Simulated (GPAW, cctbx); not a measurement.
# SnAs: deformation density and structure factors from DFT

Aim: compute the bonding part of the density of SnAs, find which reflections carry it, and see how it biases an ordinary refinement.

**Measured cell.** a = 5.723 Å, by X-ray powder diffraction (“Electronic Band Structure and Superconducting Properties of SnAs”, 2019, arxiv:1910.07426).

The structure was built from the rock-salt structure type, with a starting volume within about 10 % of a database entry's, and then relaxed; it need not be the stable form. All numbers below are calculated, apart from the measured values cited.

## Step 1: Find the equilibrium geometry

The density hangs on the geometry, so cell and atoms are relaxed first, with the symmetry held. The cutoff is set higher than for the density because stress converges slowly with plane waves.

Settings: GPAW 26.7.0, PBE, 570 eV, 6×6×6 k-points, Fermi–Dirac width 0.1 eV, BFGS to 0.03 eV/Å.

```text
cell
1.0
     0.000000000    2.794747529    2.794747529
     2.794747529    0.000000000    2.794747529
     2.794747529    2.794747529    0.000000000
Sn As
1 1
Direct
0.000000000 0.000000000 0.000000000
0.500000000 0.500000000 0.500000000
```

```console
$ OMP_NUM_THREADS=1 mpirun -n 4 gpaw python run.py > gpaw.log
```

```text
BFGS:    0       -8.691119        1.222932
BFGS:    1       -8.746927        0.896878
BFGS:    2       -8.818649        0.111211
BFGS:    3       -8.820042        0.012868
cell  4.0979 4.0979 4.0979  60.00 60.00 60.00
volume 48.660 A^3, largest force 0.000 eV/A, largest stress 0.08 GPa
```

After 3 steps the volume has changed by +11.5 % and the energy by -0.129 eV; the largest stress left is 0.08 GPa. It took 11 s on 4 cores of Arm Neoverse V2 (shared host), peak memory 0.72 GiB.

Relaxed structure: Fm-3m (no. 225), a = 5.7953 Å, b = 5.7953 Å, c = 5.7953 Å, α = 90.00°, β = 90.00°, γ = 90.00°.

| atom | mult. | x | y | z |
| --- | --- | --- | --- | --- |
| Sn1 | 4 | 0 | 0 | 0 |
| As1 | 4 | 1/2 | 0 | 0 |

The relaxed a is +1.3 % from the measured value; the calculation has no thermal expansion or zero-point motion.

## Step 2: The all-electron density

X-rays see the whole electron density, so the PAW density is rebuilt with its core regions. Subtracting spherical free atoms from the same code cancels the cores and leaves the deformation density Δρ, the part due to bonding.

Settings: PBE, 450 eV, 7×7×7 k-points, Fermi–Dirac width 0.1 eV; primitive cell of 2 atoms.

```console
$ OMP_NUM_THREADS=1 mpirun -n 4 gpaw python run.py > gpaw.log
```

```text
|iter:   1|       0s |   -8.841389 | -0.10 |       |
|iter:   2|       1s |   -8.825424 | -2.40 | -1.37 |
|iter:   3|       1s |   -8.767702 | -2.25 | -1.41 |
...
|iter:   6|       1s |   -8.769525c| -5.98 | -3.28 |
|iter:   7|       2s |   -8.769527c| -7.18 | -4.01c|
|iter:   8|       2s |   -8.769527c| -7.68c| -4.70c|
```

```text
grid (42, 42, 42)  electrons 83.000  moved by bonding 0.314 e
deformation density beyond 0.5 A of the nuclei: max 0.056, min -0.040 e/A^3
atom        x       y       z   Voronoi charge  moment
Sn1    0.0000  0.0000  0.0000      0.177       0.00
As2    0.5000  0.5000  0.5000     -0.177       0.00
mean inner potential of superposed free atoms 17.915 V
total magnetic moment 0.000 muB
```

Deformation density in a plane through the shortest contact of the Sn atom at the origin, in 0.01 e/Å³ (clipped at ±99); x from -1.6 to 4.5 Å, y from 2.4 down to -2.4 Å:

```text
  2   3   1  -2  -2  -2   2   3   1  -3  -1   2  -1  -3   1   3
  0   1   1   2   3   2   1   1   0  -2  -2  -1  -2  -2   0   1
  0   0   1   4   5   4   1   0   0   0   2   4   3   0   0   0
  0   0   0   2   3   1   0   0   0   1   4   5   4   1   0   0
  1   0  -2  -3  -1  -3  -2   0   1   1   1   2   1   1   1   0
  4   2  -3  -1   .  -1  -3   2   4   2  -2   .  -2   1   4   2
  5   3  -1   .   .   .  -2   3   6   2   .   .   .   1   5   4
  4   2  -3  -1   .  -1  -3   2   4   2  -2   .  -3   1   4   2
  1   0  -2  -3  -1  -3  -2   0   1   1   1   2   1   1   1   0
  0   0   0   2   3   1   0   0   0   1   4   5   4   1   0   0
  0   0   1   4   5   4   1   0   0   0   2   4   3   0   0   0
  0   1   1   2   3   2   1   1   0  -1  -2  -1  -2  -2   0   1
  2   3   1  -2  -2  -2   1   3   1  -3  -1   2  -1  -3   1   3
```

Atoms in or within 0.15 Å of the plane: Sn (0.0, 0.0), As (2.9, 0.0) Å. Dots mark points within about 0.45 Å of a nucleus; large values next to them are atomic features.

As gains most (-0.18 e) and Sn loses most (+0.18 e), as electronegativity suggests. Such charges fall far short of formal ones, since overlapping free atoms already put density on their neighbours. Along the shortest contact from the Sn atom at the map's origin, Sn–As at 2.90 Å, Δρ is +0.05 e/Å³ at the midpoint and highest, +0.06, 1.61 Å from Sn (points within 0.5 Å of a nucleus left out): a modest build-up. Point values carry grid noise of about 0.01 e/Å³. The run needed 8 iterations, 4.6 s.

## Step 3: From the density to structure factors

The Fourier components of Δρ, added to those of the free atoms, give the static X-ray structure factors; the Mott–Bethe relation turns them into the Fourier components V of the potential that fast electrons feel.

```text
static structure factors of the conventional cell: F in electrons, V (Mott-Bethe) in volts
   h  k  l      d  |F| table  |F| free   |F| DFT   change   |V| free  |V| DFT  change %
   1  1  1  3.3459    60.076    60.060    59.575   -0.485     2.093    2.221      6.1
   0  2  0  2.8976   277.085   277.208   277.412    0.205    10.834   10.793     -0.4
   0  2  2  2.0489   249.561   249.430   248.997   -0.433     8.163    8.206      0.5
   1  3  1  1.7473    49.316    49.426    49.673    0.247     1.335    1.318     -1.3
   2  2  2  1.6730   230.495   230.192   229.749   -0.443     6.710    6.739      0.4
   0  4  0  1.4488   215.517   215.183   215.654    0.471     5.774    5.751     -0.4
   1  3  3  1.3295    42.700    42.845    42.950    0.105     1.047    1.043     -0.4
   0  4  2  1.2959   203.082   202.797   202.966    0.169     5.109    5.103     -0.1
   2  4  2  1.1830   192.472   192.259   192.324    0.065     4.605    4.603     -0.0
   3  3  3  1.1153    38.571    38.774    38.792    0.018     0.856    0.856     -0.1
   1  5  1  1.1153    38.571    38.774    38.758   -0.016     0.856    0.857      0.1
   0  4  4  1.0245   175.207   175.113   175.184    0.071     3.878    3.876     -0.0
   1  5  3  0.9796    36.050    36.336    36.300   -0.037     0.716    0.716      0.1
   2  4  4  0.9659   168.078   168.016   168.054    0.037     3.603    3.602     -0.0
```

The largest X-ray change is -0.48 e on 111, 0.8 % of |F|. For electrons V goes as (Z − F)/g², so a change of F counts against Z − F, which is small at low angle and wherever the atoms' terms cancel: |V| of 111 moves by +6.1 % (2.09 to 2.22 V) against -0.8 % in |F|. The last three rows change by 0.07 e or less, against 0.48 e at the top: the effect is concentrated at low angle. The tabulated Hartree–Fock atoms differ from the free DFT atoms by up to 0.33 e, so the choice of reference atom matters too.

## Step 4: Which functional?

The same geometry is run with other functionals, to see whether the bonding signal is larger than the spread between approximations. Free atoms are LDA for LDA and PBE otherwise; meta-GGAs and hybrids keep PBE cores. Any other changed setting is in the row's label.

```
                 run  ΔF 111 (e)  ΔF 040 (e)  ΔF 222 (e)  q(As) (e)  moved (e)   time
                 PBE      -0.485      +0.471      -0.443     -0.177      0.314  4.6 s
                 LDA      -0.453      +0.440      -0.446     -0.163      0.296  4.5 s
              revPBE      -0.494      +0.498      -0.431     -0.185      0.336  4.5 s
              r2SCAN      -0.579      +0.506      -0.495     -0.215      0.373   11 s
          PBE 300 eV      -0.487      +0.511      -0.421     -0.177      0.340  3.8 s
          PBE 650 eV      -0.484      +0.470      -0.443     -0.177      0.314  5.3 s
           PBE 3×3×3      -0.448      +0.457      -0.461     -0.166      0.307  3.6 s
PBE 150 eV (unsound)      -0.605      -0.068      -0.953     -0.155      0.401  3.2 s
```

At the base's settings ΔF(111) spans -0.579 to -0.453 e, a spread of 26 % of the PBE value; over the three listed reflections the spread is at most 26 %, so the sign holds and the size hangs on the functional. The run marked unsound (cutoff far too low) misses ΔF(111) by 0.120 e. Times are from shared hosts.

## Step 5: What a spherical-atom refinement makes of it

Routine crystallography fits spherical atoms. To see the bias, intensities are simulated from tabulated atoms plus the DFT change ΔF, so that bonding alone can misfit (2228 reflections of the full sphere, merged to the counts below, to 0.45 Å, 1.5 % proportional noise plus counting noise, assumed isotropic U as listed, Δρ smeared by the mean U) and refined with cctbx over different ranges.

| range | data | R1 | GooF | U Sn1 (true 0.0047) | U As1 (true 0.0054) | largest shift (Å) | Δρ max, min (e/Å³) |
| --- | --- | --- | --- | --- | --- | --- | --- |
| all data | 83 | 0.0022 | 1.02 | 0.0047 | 0.0054 | 0.0000 | 0.18, -0.16 |
| low resolution, d > 0.84 | 18 | 0.0025 | 1.21 | 0.0048 | 0.0055 | 0.0000 | 0.11, -0.08 |
| high order, d < 0.75 | 58 | 0.0017 | 0.85 | 0.0047 | 0.0054 | 0.0000 | 0.11, -0.10 |
| occupancies free, d > 0.7 | 29 | 0.0025 | 1.23 | 0.0048 | 0.0054 | 0.0000 | 0.18, -0.15 |

With all data GooF is 1.02, so at this noise the bonding hardly shows; the top residual peak, near noise level, lies 1.36 Å from Sn and 1.54 Å from As, between them. No U is off by more than 3 s.u. at low resolution. Symmetry fixes every coordinate, so the shifts are zero by construction. With Sn1 held at 1 and the scale free, the other occupancies refine to As1 0.999(0.001), within three s.u. of full.

## Step 6: Answer

Bonding moves 0.31 e in the primitive cell of SnAs and changes the structure factors of the conventional cell in the table above by at most 0.48 e (111, 0.8 %). The shortest bond, Sn–As, has Δρ = +0.05 e/Å³ at its midpoint. At the base's settings ΔF(111) spans -0.579 to -0.453 e, a spread of 26 % of the PBE value; over the three listed reflections the spread is at most 26 %, so the sign holds and the size hangs on the functional. With all data GooF is 1.02, so at this noise the bonding hardly shows. Limits: static density, frozen cores, no spin–orbit coupling.

[Outputs are excerpts: Python notices, other lines and further rows are left out; steps that failed or that the build refused (PBEsol, TPSS) are not shown.]

[Logs are printed without paths, hosts, clocks, repeated set-up lines and the standing remarks that a program may print on its own settings, such as how far it seeks lower states.]
